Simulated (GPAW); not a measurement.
# A 8-layer slab of Na(100): simulated STM images

What would a tunnelling microscope show on a 8-layer slab of Na(100)?

Program: GPAW 26.7.0. Level of theory: GPAW, PAW setups; slab in vacuum, relaxation, in the first sound run; inputs show where later runs differ. Results are calculated unless marked as measured.

### 1. Set-up

The cell holds 8 atoms: 8 Na. Cell: a = 4.230 Å, b = 4.230 Å, c = 30.805 Å, α = 90.0°, β = 90.0°, γ = 90.0°. Vacuum lies along c.

### 2. Relaxation

The atoms are relaxed first, since the surface dipole, and with it the work function, follows the positions of the outer layers. The lowest 4 atoms are held at bulk positions and keep their forces.

run.py

```python
import json
import numpy as np
from ase import Atoms
from ase.constraints import FixAtoms
from ase.optimize import BFGS
from gpaw import GPAW, PW

slab = Atoms(
    ['Na', 'Na', 'Na', 'Na', 'Na', 'Na', 'Na', 'Na'],
    positions=[
        [2.11500, 2.11500, 8.00000],
        [0.00000, 0.00000, 10.11500],
        [2.11500, 2.11500, 12.23000],
        [0.00000, 0.00000, 14.34500],
        [2.11500, 2.11500, 16.46000],
        [0.00000, 0.00000, 18.57500],
        [2.11500, 2.11500, 20.69000],
        [0.00000, 0.00000, 22.80500]],
    cell=[[4.23, 0.0, 0.0], [0.0, 4.23, 0.0], [0.0, 0.0, 30.805]],
    pbc=[True, True, False])

slab.calc = GPAW(mode=PW(400), xc='PBE', kpts={'size': (8, 8, 1), 'gamma': True},
                 occupations={'name': 'fermi-dirac', 'width': 0.1}, nbands='160%',
                 convergence={'density': 1e-05}, maxiter=200,
                 poissonsolver={'dipolelayer': 'xy'},
                 symmetry={'tolerance': 1e-3, 'extra_ids': [1, 1, 1, 1, 0, 0, 0, 0]}, txt='slab.txt')
result = {}
slab.set_constraint(FixAtoms([0, 1, 2, 3]))
path = []
opt = BFGS(slab, maxstep=0.2)
opt.attach(lambda: path.append((slab.get_potential_energy(), slab.positions.tolist(), slab.get_forces().tolist())))
result['relaxed'] = bool(opt.run(fmax=0.03, steps=40))
result['path'] = path
energy = slab.get_potential_energy()
fermi = slab.calc.get_fermi_level()
v = slab.calc.get_electrostatic_potential().mean((0, 1)) - fermi
n = slab.calc.get_pseudo_density().mean((0, 1))
L = slab.cell[2, 2]
z = np.arange(len(v)) * L / len(v)
low, high = slab.positions[:, 2].min(), slab.positions[:, 2].max()
below, above = np.interp([low - 5.8, high + 5.8], z, v)
slopes = [np.interp(x, z, np.gradient(v, z)) for x in (low - 5.8, high + 5.8)]
eps = np.array([[slab.calc.get_eigenvalues(k, s) for k in range(len(slab.calc.get_ibz_k_points()))]
                for s in range(slab.calc.get_number_of_spins())]) - fermi
top, bottom = eps[eps < 0].max(), eps[eps > 0].min()
dipole = slab.get_dipole_moment()[2]
print(f'energy {energy:.4f} eV, Fermi level {fermi:.4f} eV, dipole {dipole:.5f} e A')
print(f'potential 5.8 A off the faces, from the Fermi level: lower {below:.4f} eV, upper {above:.4f} eV')
print(f'slope of the potential there: lower {slopes[0]:.5f}, upper {slopes[1]:.5f} eV/A')
print(f'nearest levels on the mesh: {top:.4f} and {bottom:.4f} eV')
print('magnetic moment', round(slab.get_magnetic_moment(), 3))
result.update(energy=energy, fermi=fermi, dipole=dipole, below=below, above=above, slopes=slopes, edges=[top, bottom],
              z=z.tolist(), v=v.tolist(), n=n.tolist(), positions=slab.positions.tolist(),
              forces=slab.get_forces(apply_constraint=False).tolist(), moments=slab.get_magnetic_moments().tolist())
json.dump(result, open('result.json', 'w'))
```

Run with:

```sh
$ OMP_NUM_THREADS=1 OPENBLAS_NUM_THREADS=1 python run.py
```

Output:

```text
Step          Energy          fmax
BFGS:    0      -10.157475        0.010673
energy -10.0943 eV, Fermi level -1.0157 eV, dipole -0.00025 e A
potential 5.8 A off the faces, from the Fermi level: lower 2.6497 eV, upper 2.6498 eV
slope of the potential there: lower -0.00055, upper 0.00055 eV/A
nearest levels on the mesh: -0.0863 and 0.0405 eV
magnetic moment 0.0
```

Elapsed: 3.5 min, on 1 thread of Intel Xeon at 2.50GHz (Skylake/Cascade Lake), shared host; peak memory 0.38 GiB.

This step gave:

- dipole along the normal: -2.55e-4 e·Å
- levels nearest the Fermi level on the mesh: -0.08631, 0.04049 eV from the Fermi level
- upper work function: 2.650 eV
- lower work function: 2.650 eV

The electrostatic potential energy of an electron (without an applied field's), less the Fermi level, planar mean oscillates, so the rows of the table below give means over windows of 2.14 Å about each position, cut where the curve ends. Its maxima inside the range that stand out by 2 % of the span (Å: eV): 9.1: 0.856, 11.1: 0.817, 13.3: 0.810, 15.4: 0.827, 17.5: 0.810, 19.7: 0.817, 21.7: 0.856. Its minima: 8.0: -1.75, 10.2: -1.60, 12.2: -1.61, 14.3: -1.65, 16.5: -1.65, 18.6: -1.61, 20.6: -1.60, 22.8: -1.75.

Table of electrostatic potential energy of an electron (without an applied field's), less the Fermi level, planar mean by z; means over each step:

```tsv
z (Å)	electrostatic potential energy of an electron (without an applied field's), less the Fermi level, planar mean (eV)
1.07	2.65
3.21	2.65
5.35	2.50
7.49	0.0922
9.63	-0.219
11.77	-0.233
13.91	-0.254
16.05	-0.248
18.19	-0.236
20.33	-0.221
22.47	-0.264
24.61	2.07
26.75	2.63
28.89	2.65
```

The pseudo valence density, planar mean oscillates, so the rows of the table below give means over windows of 2.14 Å about each position, cut where the curve ends. Its maxima inside the range that stand out by 2 % of the span (Å: e/Å³): 7.9: 0.467, 10.1: 0.482, 12.2: 0.490, 14.3: 0.493, 16.5: 0.493, 18.6: 0.490, 20.8: 0.482, 22.9: 0.467. Its minima: 9.0: 0.0362, 11.1: 0.0342, 13.3: 0.0341, 15.4: 0.0345, 17.5: 0.0341, 19.7: 0.0342, 21.8: 0.0362.

Table of pseudo valence density, planar mean by z; means over each step:

```tsv
z (Å)	pseudo valence density, planar mean (e/Å³)
1.07	1.3e-6
3.21	6.2e-5
5.35	0.00219
7.49	0.168
9.63	0.184
11.77	0.184
13.91	0.184
16.05	0.184
18.19	0.184
20.33	0.184
22.47	0.181
24.61	0.00843
26.75	2.7e-4
28.89	5.9e-6
```

The starting forces already met the threshold, so no step was taken. The largest force left on a free atom is 0.011 eV/Å.

### 3. The slab's potential

The work function is the vacuum plateau of the electrostatic potential less the Fermi level; a dipole layer lets the two faces have plateaus of their own.

This step: GPAW, PAW setups; slab in vacuum (GPAW 26.7.0).

Edit run.py of step 2 so:

```diff
@@ -3,4 +3,3 @@
 from ase import Atoms
-from ase.constraints import FixAtoms
-from ase.optimize import BFGS
+from ase.dft.stm import STM
 from gpaw import GPAW, PW
@@ -25,10 +24,4 @@
                  poissonsolver={'dipolelayer': 'xy'},
-                 symmetry={'tolerance': 1e-3, 'extra_ids': [1, 1, 1, 1, 0, 0, 0, 0]}, txt='slab.txt')
+                 symmetry={'tolerance': 1e-3}, txt='slab.txt')
 result = {}
-slab.set_constraint(FixAtoms([0, 1, 2, 3]))
-path = []
-opt = BFGS(slab, maxstep=0.2)
-opt.attach(lambda: path.append((slab.get_potential_energy(), slab.positions.tolist(), slab.get_forces().tolist())))
-result['relaxed'] = bool(opt.run(fmax=0.03, steps=40))
-result['path'] = path
 energy = slab.get_potential_energy()
@@ -54,2 +47,16 @@
               forces=slab.get_forces(apply_constraint=False).tolist(), moments=slab.get_magnetic_moments().tolist())
+
+# Images need the states of the whole zone, up to time reversal
+slab.calc = slab.calc.fixed_density(symmetry={'point_group': False}, txt='states.txt',
+                                    convergence={'bands': 'CBM+2.3'})
+stm = STM(slab)
+result['stm'] = []
+for bias in [-1.5, 2.0]:
+    height = high + 3.0
+    current = stm.get_averaged_current(bias, height)
+    x, y, h = stm.scan(bias, current)
+    i, f = divmod(height / L * stm.ldos.shape[2], 1)
+    I = abs((1 - f) * stm.ldos[:, :, int(i)] + f * stm.ldos[:, :, int(i) + 1])
+    print(f'bias {bias} V: mean current at 3.0 A {current:.4e}, corrugation {np.ptp(h):.4f} A')
+    result['stm'].append(dict(bias=bias, current=current, h=(h - high).tolist(), I=I.tolist()))
 json.dump(result, open('result.json', 'w'))
```

Output:

```text
energy -10.0943 eV, Fermi level -1.0157 eV, dipole -0.00028 e A
potential 5.8 A off the faces, from the Fermi level: lower 2.6496 eV, upper 2.6499 eV
slope of the potential there: lower -0.00055, upper 0.00055 eV/A
nearest levels on the mesh: -0.0863 and 0.0405 eV
magnetic moment 0.0
bias -1.5 V: mean current at 3.0 A 3.6211e-04, corrugation 0.1890 A
bias 2.0 V: mean current at 3.0 A 3.1268e-03, corrugation 0.4626 A
```

The job ended after 6.7 min (1 thread; peak memory 0.78 GiB).

This step gave:

```
dipole along the normal                    : -2.84e-4 e·Å
levels nearest the Fermi level on the mesh : -0.08630, 0.04050 eV from the Fermi level
corrugation -1.5                           : 0.1890 Å
corrugation 2                              : 0.4626 Å
```

The electrostatic potential energy of an electron (without an applied field's), less the Fermi level, planar mean oscillates, so the rows of the table below give means over windows of 2.14 Å about each position, cut where the curve ends. Its maxima inside the range that stand out by 2 % of the span (Å: eV): 9.1: 0.856, 11.1: 0.817, 13.3: 0.810, 15.4: 0.827, 17.5: 0.810, 19.7: 0.817, 21.7: 0.856. Its minima: 8.0: -1.75, 10.2: -1.60, 12.2: -1.61, 14.3: -1.65, 16.5: -1.65, 18.6: -1.61, 20.6: -1.60, 22.8: -1.75.

The electrostatic potential energy of an electron (without an applied field's), less the Fermi level, planar mean by z; means over each step:

```tsv
z (Å)	electrostatic potential energy of an electron (without an applied field's), less the Fermi level, planar mean (eV)
1.07	2.65
3.21	2.65
5.35	2.50
7.49	0.0921
9.63	-0.219
11.77	-0.233
13.91	-0.254
16.05	-0.248
18.19	-0.236
20.33	-0.221
22.47	-0.264
24.61	2.07
26.75	2.63
28.89	2.65
```

The pseudo valence density, planar mean oscillates, so the rows of the table below give means over windows of 2.14 Å about each position, cut where the curve ends. Its maxima inside the range that stand out by 2 % of the span (Å: e/Å³): 7.9: 0.467, 10.1: 0.482, 12.2: 0.490, 14.3: 0.493, 16.5: 0.493, 18.6: 0.490, 20.8: 0.482, 22.9: 0.467. Its minima: 9.0: 0.0362, 11.1: 0.0342, 13.3: 0.0341, 15.4: 0.0345, 17.5: 0.0341, 19.7: 0.0342, 21.8: 0.0362.

Table of pseudo valence density, planar mean by z; means over each step:

z (Å), pseudo valence density, planar mean (e/Å³) and a bar:
```
     1.07      0.000 
     3.21      0.000 
     5.35      0.002 
     7.49      0.168 ###########################
     9.63      0.184 ##############################
    11.77      0.184 ##############################
    13.91      0.184 ##############################
    16.05      0.184 ##############################
    18.19      0.184 ##############################
    20.33      0.184 ##############################
    22.47      0.181 #############################
    24.61      0.008 #
    26.75      0.000 
    28.89      0.000
```

Tip height over the top atom over a1 and a2. Sample bias -1.5 V, constant current at the mean current 3.0 Å over the top atom.

Values in Å, 12 rows by 16 columns, each cell a mean:
```
3.08 3.07 3.06 3.05 3.03 3.02 3.00 2.99 2.99 3.00 3.01 3.02 3.04 3.05 3.07 3.07
3.06 3.06 3.05 3.04 3.02 3.01 2.99 2.98 2.98 2.98 2.99 3.01 3.03 3.04 3.05 3.06
3.05 3.04 3.03 3.02 3.00 2.98 2.97 2.96 2.96 2.96 2.97 2.99 3.01 3.02 3.04 3.04
3.02 3.02 3.01 3.00 2.98 2.96 2.94 2.93 2.93 2.93 2.94 2.96 2.98 3.00 3.01 3.02
3.01 3.00 2.99 2.98 2.96 2.94 2.92 2.91 2.90 2.91 2.92 2.94 2.96 2.98 2.99 3.00
3.00 2.99 2.98 2.97 2.95 2.93 2.91 2.90 2.89 2.90 2.91 2.93 2.95 2.97 2.98 2.99
3.00 3.00 2.99 2.97 2.95 2.93 2.91 2.90 2.90 2.90 2.92 2.94 2.96 2.98 2.99 3.00
3.02 3.01 3.00 2.99 2.97 2.95 2.93 2.92 2.92 2.92 2.94 2.95 2.97 2.99 3.00 3.01
3.04 3.03 3.02 3.01 2.99 2.97 2.96 2.95 2.94 2.95 2.96 2.98 3.00 3.01 3.03 3.03
3.06 3.05 3.05 3.03 3.01 3.00 2.98 2.97 2.97 2.98 2.99 3.00 3.02 3.04 3.05 3.06
3.07 3.07 3.06 3.05 3.03 3.02 3.00 2.99 2.99 2.99 3.00 3.02 3.04 3.05 3.06 3.07
3.08 3.08 3.07 3.06 3.04 3.02 3.01 3.00 3.00 3.00 3.01 3.03 3.04 3.06 3.07 3.08
```
Columns: a1 from 0 to 0.95; rows upwards: a2 from 0 to 0.95.

Local density of states summed over the bias window over a1 and a2. Sample bias -1.5 V, constant height 3.0 Å over the top atom.

Values in units of 1e-4 arbitrary, 12 rows by 16 columns, each cell a mean:
```
4.2 4.2 4.1 4.0 3.9 3.7 3.7 3.6 3.6 3.6 3.7 3.8 3.9 4.0 4.1 4.2
4.1 4.1 4.0 3.9 3.8 3.7 3.6 3.5 3.5 3.5 3.6 3.7 3.8 3.9 4.0 4.1
3.9 3.9 3.9 3.8 3.6 3.5 3.4 3.4 3.4 3.4 3.5 3.5 3.7 3.8 3.9 3.9
3.8 3.7 3.7 3.6 3.5 3.4 3.3 3.2 3.2 3.3 3.3 3.4 3.5 3.6 3.7 3.8
3.7 3.6 3.6 3.5 3.4 3.3 3.2 3.2 3.1 3.2 3.2 3.3 3.4 3.5 3.6 3.6
3.6 3.6 3.5 3.4 3.3 3.2 3.2 3.1 3.1 3.1 3.2 3.2 3.4 3.4 3.5 3.6
3.6 3.6 3.5 3.5 3.3 3.3 3.2 3.1 3.1 3.1 3.2 3.3 3.4 3.5 3.6 3.6
3.7 3.7 3.6 3.6 3.4 3.3 3.3 3.2 3.2 3.2 3.3 3.4 3.5 3.6 3.6 3.7
3.9 3.8 3.8 3.7 3.6 3.5 3.4 3.3 3.3 3.3 3.4 3.5 3.6 3.7 3.8 3.8
4.0 4.0 3.9 3.8 3.7 3.6 3.5 3.5 3.4 3.5 3.5 3.6 3.8 3.9 4.0 4.0
4.2 4.1 4.1 4.0 3.8 3.7 3.6 3.6 3.5 3.6 3.6 3.7 3.9 4.0 4.1 4.1
4.2 4.2 4.1 4.0 3.9 3.8 3.7 3.6 3.6 3.6 3.7 3.8 3.9 4.0 4.1 4.2
```
Columns: a1 from 0 to 0.95; rows upwards: a2 from 0 to 0.95.

Tip height over the top atom over a1 and a2. Sample bias 2 V, constant current at the mean current 3.0 Å over the top atom.

Ten even steps from '0' (2.73 Å) to '9' (3.19 Å):
```
99998776655566778999
99988766555556678899
99887765544455677889
88877655443445567788
77776554333334556777
77665543222223455667
66655432211122345566
66554322100012234556
55544321000001234455
55543321000001233455
55544321000001234455
66554322100012234556
66655432211122345566
77665543222223455667
77776554333334556777
88877655443445567788
99887765544455677889
99988766555556678899
99998776655566778999
99998776655566778999
```
Columns: a1 from 0 to 0.95; rows upwards: a2 from 0 to 0.95.

Local density of states summed over the bias window over a1 and a2. Sample bias 2 V, constant height 3.0 Å over the top atom.

Ten even steps from '_' (2.47 × 1e-3 arbitrary) to '@' (3.86 × 1e-3 arbitrary):
```
@@@@@@%%####**++==========++**####%%@@@@
@@@@%%%%##**++++==========++++**##%%%%@@
%%%%%%##****++====------====++****##%%%%
%%####****++==------::------==++****####
####****++==----::::::::::----==++****##
****++++==----::..........::----==++++**
++++++==----::......__......::----==++++
++======--::....__________....::--======
======----::....__________....::----====
======--::::..______________..::::--====
======----::....__________....::----====
++======--::....__________....::--======
++++++==----::......__......::----==++++
****++++==----::..........::----==++++**
####****++==----::::::::::----==++****##
%%####****++==------::------==++****####
%%%%%%##****++====------====++****##%%%%
@@@@%%%%##**++++==========++++**##%%%%@@
@@@@@@%%####**++==========++**####%%@@@@
@@@@@@%%%%##**++++======++++**##%%%%@@@@
```
Columns: a1 from 0 to 0.95; rows upwards: a2 from 0 to 0.95.

The potential is flat to 5.5e-4 eV/Å where it is read, so the vacuum is wide enough.

### 4. A changed run

One more run, with changed settings.

Edit run.py of step 3 so:

```diff
@@ -3,4 +3,3 @@
 from ase import Atoms
-from ase.dft.stm import STM
-from gpaw import GPAW, PW
+from gpaw import GPAW
 
@@ -20,5 +19,5 @@
 
-slab.calc = GPAW(mode=PW(400), xc='PBE', kpts={'size': (8, 8, 1), 'gamma': True},
+slab.calc = GPAW(mode='fd', h=0.4, xc='PBE', kpts={'size': (8, 8, 1), 'gamma': True},
                  occupations={'name': 'fermi-dirac', 'width': 0.1}, nbands='160%',
-                 convergence={'density': 1e-05}, maxiter=200,
+                 convergence={'density': 1e-05}, maxiter=100,
                  poissonsolver={'dipolelayer': 'xy'},
@@ -47,16 +46,2 @@
               forces=slab.get_forces(apply_constraint=False).tolist(), moments=slab.get_magnetic_moments().tolist())
-
-# Images need the states of the whole zone, up to time reversal
-slab.calc = slab.calc.fixed_density(symmetry={'point_group': False}, txt='states.txt',
-                                    convergence={'bands': 'CBM+2.3'})
-stm = STM(slab)
-result['stm'] = []
-for bias in [-1.5, 2.0]:
-    height = high + 3.0
-    current = stm.get_averaged_current(bias, height)
-    x, y, h = stm.scan(bias, current)
-    i, f = divmod(height / L * stm.ldos.shape[2], 1)
-    I = abs((1 - f) * stm.ldos[:, :, int(i)] + f * stm.ldos[:, :, int(i) + 1])
-    print(f'bias {bias} V: mean current at 3.0 A {current:.4e}, corrugation {np.ptp(h):.4f} A')
-    result['stm'].append(dict(bias=bias, current=current, h=(h - high).tolist(), I=I.tolist()))
 json.dump(result, open('result.json', 'w'))
```

Output:

```text
energy -10.8617 eV, Fermi level -2.6608 eV, dipole 0.00001 e A
potential 5.8 A off the faces, from the Fermi level: lower 2.6607 eV, upper 2.6606 eV
slope of the potential there: lower -0.00046, upper 0.00046 eV/A
nearest levels on the mesh: -0.0861 and 0.0409 eV
magnetic moment 0.0
```

It took 3 min on 1 thread; peak memory 0.31 GiB.

The run finished. A setting was moved off its sound value on purpose, so it serves as a test and not as the result.

The fault put into the input: a grid far too coarse (mode = "fd" and h = 0.4).

Side by side:

```tsv
quantity	this run	sound run	difference
upper work function (eV)	2.6606	2.6499	0.0107
lower work function (eV)	2.6607	2.6496	0.0111
```

### 5. What came out

- work function, both faces: 2.65 eV
- dipole along the normal: -2.8e-4 e Å, near the numerical noise
- corrugation at -1.5 V: 0.189 Å
- corrugation at 2 V: 0.463 Å

What this shows: The corrugation at constant current is largest at 2 V, where the tip height varies by 0.46 Å over the cell. Negative sample bias images filled states, positive bias empty ones. The measured value for polycrystalline Na, which weights the faces of low work function, is 2.75 eV (as compiled in "Anisotropic work function of elemental crystals", 2019, arxiv:1902.07811); the relaxed upper face lies 0.10 eV under it with PBE. Measured work functions scatter by a tenth of an eV or more between methods. The images are of Tersoff-Hamann type: an s-wave tip, no tip-sample forces, heights closer than in a microscope. The small printed dipole stands for a step of 2.9 meV from the lower to the upper face, and the probes find 0.38 meV; values this small are near the numerical noise of both. The in-plane lattice was kept as typed, which isn't the functional's own and leaves some strain; spin-orbit coupling and temperature are left out.

[Logs are printed without paths, hosts, clocks, repeated set-up lines and the standing remarks that a program may print on its own settings, such as how far it seeks lower states.]

[Hosts, paths, dates, database ids (printed as entryN), source tags and the programs' standing remarks are cut or masked in the printed files.]
